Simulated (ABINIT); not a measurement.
# A GW chain in ABINIT: CsPbF3 (Pm-3m)

How does a plane-wave GW calculation on CsPbF3 (Pm-3m) run from the first input to the gap?

Calculated with ABINIT 10.8.3; PBEsol and many-body steps on it, plane waves.

Report form: the programs' logs are mostly left out.

## (1) The starting structure

The structure is cubic, space group Pm-3m (No. 221). Conventional cell: a = 4.775 Å, b = 4.775 Å, c = 4.775 Å, α = 90.00°, β = 90.00°, γ = 90.00°. Nearest to Cs lie 12 F at 3.38 Å. Nearest to Pb lie 6 F at 2.39 Å. F has 2 Pb at 2.39 Å and 4 Cs at 3.38 Å nearest. Farther neighbours and most contacts between anions are not listed.

The cell and positions come from the Crystallography Open Database and are kept as given unless a step says otherwise.

## (2) Ground state

This step: ABINIT 10.8.3; DFT, PBEsol with spin-orbit coupling, plane waves, norm-conserving pseudopotentials.

The ground-state density comes first.

run.abi

```
acell 3*1.0 Angstrom
rprim 
  4.774800000000 0.000000000000 0.000000000000
  0.000000000000 4.774800000000 0.000000000000
  0.000000000000 0.000000000000 4.774800000000
ntypat 3
znucl 55 82 9
natom 5
typat 1 2 3 3 3
xred 
  0.500000000000 0.500000000000 0.500000000000
  0.000000000000 0.000000000000 0.000000000000
  0.500000000000 0.000000000000 0.000000000000
  0.000000000000 0.500000000000 0.000000000000
  0.000000000000 0.000000000000 0.500000000000
pp_dirpath "pseudos"
pseudos "Cs.upf, Pb.upf, F.upf"
ecut 36
nspinor 2
ngkpt 4 4 4
nshiftk 1
shiftk 0 0 0
kptopt 1
chksymbreak 0
nband 64
occopt 1
tolvrs 1e-10
nstep 60
prtwf 0
optforces 0
optstress 0
indata_prefix "in"
outdata_prefix "out"
tmpdata_prefix "tmp"
```

Run with:

```bash
$ OMP_NUM_THREADS=1 mpirun -n 8 abinit run.abi > log
```

Run time: 3.3 min. Hardware: 8 MPI ranks of Arm Neoverse V1, shared host; peak memory 0.91 GiB.

This step gave:

| Item | Value |
| --- | --- |
| total energy | -8357.8493 eV |
| gap | 1.454 eV |
| k of the valence top | 0.5, 0.5, 0.5 |
| k of the conduction bottom | 0.5, 0.5, 0.5 |
| least direct gap | 1.454 eV |

The gap is direct, at (0.500, 0.500, 0.500).

## (3) Bands along the symmetry lines

The cheap functional maps the bands first; the places of the edges decide which points the dearer methods must see.

Changes to run.abi since step 2:

```diff
@@ -19,14 +19,40 @@
 nspinor 2
-ngkpt 4 4 4
-nshiftk 1
-shiftk 0 0 0
-kptopt 1
-chksymbreak 0
-nband 64
-occopt 1
-tolvrs 1e-10
-nstep 60
+iscf -2
+irdden 1
+kptopt 0
+nkpt 26
+kpt 
+  0.00000000 0.00000000 0.00000000
+  0.00000000 0.12500000 0.00000000
+  0.00000000 0.25000000 0.00000000
+  0.00000000 0.37500000 0.00000000
+  0.00000000 0.50000000 0.00000000
+  0.12500000 0.50000000 0.00000000
+  0.25000000 0.50000000 0.00000000
+  0.37500000 0.50000000 0.00000000
+  0.50000000 0.50000000 0.00000000
+  0.37500000 0.37500000 0.00000000
+  0.25000000 0.25000000 0.00000000
+  0.12500000 0.12500000 0.00000000
+  0.00000000 0.00000000 0.00000000
+  0.12500000 0.12500000 0.12500000
+  0.25000000 0.25000000 0.25000000
+  0.37500000 0.37500000 0.37500000
+  0.50000000 0.50000000 0.50000000
+  0.37500000 0.50000000 0.37500000
+  0.25000000 0.50000000 0.25000000
+  0.12500000 0.50000000 0.12500000
+  0.00000000 0.50000000 0.00000000
+  0.50000000 0.50000000 0.50000000
+  0.50000000 0.50000000 0.37500000
+  0.50000000 0.50000000 0.25000000
+  0.50000000 0.50000000 0.12500000
+  0.50000000 0.50000000 0.00000000
+istwfk *1
+nband 68
+nbdbuf 6
+tolwfr 1e-08
+nstep 40
 prtwf 0
-optforces 0
-optstress 0
+prtvol 0
 indata_prefix "in"
```

The job ended after 4 min (8 MPI ranks; peak memory 1.1 GiB; 32 min of CPU time).

This step gave:

| Quantity | Value |
| --- | --- |
| gap | 1.454 eV |
| k of the valence top | 0.5, 0.5, 0.5 |
| k of the conduction bottom | 0.5, 0.5, 0.5 |
| least direct gap | 1.454 eV |

The gap is 1.454 eV, as in the run before at this level.

The electronic bands at the labelled points (eV, zero at the top of the highest filled band):

| point | band 49 | band 50 | band 51 | band 52 | band 53 | band 54 | band 55 | band 56 |
| --- | --- | --- | --- | --- | --- | --- | --- | --- |
| Γ | -3.74 | -3.74 | -3.74 | -3.74 | 4.36 | 4.36 | 4.47 | 4.47 |
| halfway | -3.78 | -3.78 | -3.26 | -3.26 | 3.67 | 3.67 | 4.79 | 4.79 |
| X | -3.83 | -3.83 | -2.10 | -2.10 | 2.79 | 2.79 | 4.75 | 4.75 |
| halfway | -3.73 | -3.73 | -1.71 | -1.71 | 2.91 | 2.91 | 4.41 | 4.41 |
| M | -3.62 | -3.62 | -0.98 | -0.98 | 2.68 | 2.68 | 4.06 | 4.06 |
| halfway | -3.72 | -3.72 | -2.71 | -2.71 | 3.64 | 3.64 | 4.51 | 4.51 |
| Γ | -3.74 | -3.74 | -3.74 | -3.74 | 4.36 | 4.36 | 4.47 | 4.47 |
| halfway | -3.73 | -3.73 | -2.23 | -2.23 | 3.34 | 3.34 | 4.46 | 4.46 |
| R | -3.61 | -3.61 | 0.00 | 0.00 | 1.45 | 1.45 | 2.86 | 2.86 |
| halfway | -3.71 | -3.71 | -1.36 | -1.36 | 2.63 | 2.63 | 3.90 | 3.90 |
| X | -3.83 | -3.83 | -2.10 | -2.10 | 2.79 | 2.79 | 4.75 | 4.75 |
| jump to R | -3.61 | -3.61 | 0.00 | 0.00 | 1.45 | 1.45 | 2.86 | 2.86 |
| halfway | -3.62 | -3.62 | -0.67 | -0.67 | 2.13 | 2.13 | 3.38 | 3.38 |
| M | -3.62 | -3.62 | -0.98 | -0.98 | 2.68 | 2.68 | 4.06 | 4.06 |

## (4) Empty states on the mesh, 2×2×2 mesh, 172 bands

The sums over transitions need many empty states on a uniform mesh; this step solves for them.

run.abi

```
acell 3*1.0 Angstrom
rprim 
  4.774800000000 0.000000000000 0.000000000000
  0.000000000000 4.774800000000 0.000000000000
  0.000000000000 0.000000000000 4.774800000000
ntypat 3
znucl 55 82 9
natom 5
typat 1 2 3 3 3
xred 
  0.500000000000 0.500000000000 0.500000000000
  0.000000000000 0.000000000000 0.000000000000
  0.500000000000 0.000000000000 0.000000000000
  0.000000000000 0.500000000000 0.000000000000
  0.000000000000 0.000000000000 0.500000000000
pp_dirpath "pseudos"
pseudos "Cs.upf, Pb.upf, F.upf"
ecut 36
nspinor 2
ngkpt 2 2 2
nshiftk 1
shiftk 0 0 0
kptopt 1
chksymbreak 0
iscf -2
irdden 1
istwfk *1
nband 172
nbdbuf 14
tolwfr 1e-09
nstep 60
prtvol 0
indata_prefix "in"
outdata_prefix "out"
tmpdata_prefix "tmp"
```

Elapsed: 3 min, on 8 MPI ranks; peak memory 0.76 GiB; 24 min of CPU time.

Numbers from this step:

- gap: 1.454 eV
- k of the valence top: 0.5, 0.5, 0.5
- k of the conduction bottom: 0.5, 0.5, 0.5
- least direct gap: 1.454 eV
- k points computed: 4
- lowest point of the top converged band, above the valence top: 29.28 eV

On this mesh the gap is 1.454 eV.

## (5) Screening, 2×2×2 mesh, 158 bands, screening to 98 eV

The RPA dielectric matrix is built and inverted for each q.

This step: RPA screening on PBEsol with spin-orbit coupling, plane waves, norm-conserving pseudopotentials.

Changes to run.abi since step 4:

```diff
@@ -24,10 +24,11 @@
 chksymbreak 0
-iscf -2
-irdden 1
 istwfk *1
-nband 172
-nbdbuf 14
-tolwfr 1e-09
-nstep 60
-prtvol 0
+occopt 1
+irdwfk 1
+optdriver 3
+nband 158
+ecuteps 3.6
+inclvkb 0
+awtr 1
+symchi 1
 indata_prefix "in"
```

Wall time 23 s (8 MPI ranks); peak memory 3.2 GiB.

This step gave:

| Quantity | Value |
| --- | --- |
| ε∞ with local fields, on this mesh, along the program's q direction | 7.618 |
| the same without local fields | 8.572 |
| plasma frequency | 25.66 eV |
| plane waves in the screening matrix | 251 |

Local fields lower ε∞ by 11 %. On a Γ-centred mesh this coarse the value itself is usually too large, while a short band sum pulls it down.

## (6) Self-energy, 2×2×2 mesh, 158 bands, screening to 98 eV

The self-energy is evaluated for the states that the input lists, and the levels follow from it, in one-shot runs by the linearised quasiparticle equation.

This step: G0W0 on PBEsol with spin-orbit coupling, plane waves, norm-conserving pseudopotentials.

Changes to run.abi since step 5:

```diff
@@ -27,8 +27,17 @@
 irdwfk 1
-optdriver 3
+optdriver 4
 nband 158
+gwcalctyp 0
+ecutsigx 36
+symsigma 0
+nkptgw 2
+kptgw 
+  0.5000000000 0.5000000000 0.5000000000
+  0.0000000000 0.0000000000 0.0000000000
+bdgw 
+  47 58
+  49 58
 ecuteps 3.6
-inclvkb 0
-awtr 1
-symchi 1
+irdscr 1
+ppmodel 1
 indata_prefix "in"
```

It took 35 s on 8 MPI ranks; peak memory 3.1 GiB.

This step gave:

* G0W0 gap on the points computed: 3.037 eV
* starting gap on the mesh: 1.454 eV
* k of the valence top: 0.5, 0.5, 0.5
* k of the conduction bottom: 0.5, 0.5, 0.5
* Z at the valence top: 0.787
* Z at the conduction bottom: 0.84
* least direct G0W0 gap on the computed points: 3.037 eV

The gap on the mesh goes from 1.45 eV to 3.04 eV, a correction of +1.58 eV.

Limits: finite bands, cutoff and mesh; screening head approximate; coarse k mesh. v1 is the top filled band, c1 the lowest empty one. The levels before and after the correction (eV, zero at the valence-band top of each column):

|  | conduction bottom | valence top |
| --- | --- | --- |
| Kohn-Sham | 1.45 | 0.00 |
| G0W0 | 3.04 | 0.00 |

|  | level | energy (eV) |
| --- | --- | --- |
| Kohn-Sham | (0.5 0.5 0.5) v6-v3 | -3.607 |
| Kohn-Sham | (0.5 0.5 0.5) v2-v1 | 0.000 |
| Kohn-Sham | (0.5 0.5 0.5) c1-c2 | 1.454 |
| Kohn-Sham | (0.5 0.5 0.5) c3 | 2.863 |
| Kohn-Sham | (0.5 0.5 0.5) c4 | 2.863 |
| Kohn-Sham | (0.5 0.5 0.5) c5 | 2.863 |
| Kohn-Sham | (0.5 0.5 0.5) c6 | 2.863 |
| G0W0 | (0.5 0.5 0.5) v6-v3 | -4.420 |
| G0W0 | (0.5 0.5 0.5) v2-v1 | -0.002 |
| G0W0 | (0.5 0.5 0.5) c1-c2 | 3.037 |
| G0W0 | (0.5 0.5 0.5) c3 | 4.136 |
| G0W0 | (0.5 0.5 0.5) c4 | 4.097 |
| G0W0 | (0.5 0.5 0.5) c5 | 4.132 |
| G0W0 | (0.5 0.5 0.5) c6 | 4.100 |

## (7) Where the time went

Times are wall times on 8 MPI ranks of Arm Neoverse V1, shared host, good to a factor of about two.

| step | time | share | memory (GiB) |
| --- | --- | --- | --- |
| ground state | 3.3 min | 29 % | 0.91 |
| bands along the symmetry lines | 4 min | 36 % | 1.1 |
| empty states on the mesh | 3 min | 26 % | 0.76 |
| screening | 23 s | 3 % | 3.2 |
| self-energy | 35 s | 5 % | 3.1 |

## (8) What came out

```
PBEsol gap           : 1.45 eV, direct
G0W0 gap on the mesh : 3.04 eV
GW settings          : 2×2×2 mesh, 158 bands, screening to 98 eV, Godby-Needs plasmon pole
known limits         : not at the basis limit; screening head approximate; coarse k mesh
```

G0W0 moves the gap on the mesh from 1.45 eV to 3.04 eV (+1.58 eV), with Z of 0.79 and 0.84 at the edges. Local fields lower the RPA ε∞ on this mesh from 8.57 to 7.62; a Γ-centred mesh this coarse tends to raise both, most where the direct gap is narrow, while a short band sum lowers them. Only 2 of the mesh's irreducible points were corrected, so a valley elsewhere could overtake. Bands and cutoff are finite, so the gap is not at the basis limit. The miss can reach some tenths of an eV and take either sign; the mesh is an error of its own. In the G0W0 run levels were corrected at 2 k points alone, so a gap called «on the mesh» is the least over those, and an edge elsewhere would be missed. The 2×2×2 mesh is coarse for this cell, which bears on the long-range parts of exchange and screening. This is the ideal cubic cell; many perovskites, halides above all, are cubic only on average, and local tilts or off-centring can widen the gap. The long-wavelength limit of the screening leaves out the non-local commutator, which shifts ε∞.

[Paths, hosts, dates, memory and timing lines, banners, echoed tables and standing remarks are left out of the program output.]

[Logs are printed without paths, hosts, clocks, repeated set-up lines and the standing remarks that a program may print on its own settings, such as how far it seeks lower states.]

[Runs of the session that timed out or met a known fault of the program may be left out.]

[Hosts, paths, dates, database ids (printed as entryN), source tags and the programs' standing remarks are cut or masked in the printed files.]

[G0W0 gaps are taken among the corrected bands and points alone; a level outside them can change the order at an edge.]

[Where the unnamed code stands beside ABINIT at settings called matched, ABINIT's density can come from a denser mesh and the files from another edition; pairs whose starting gaps differed by over 0.03 eV were left out, so agreement reads better than it is.]
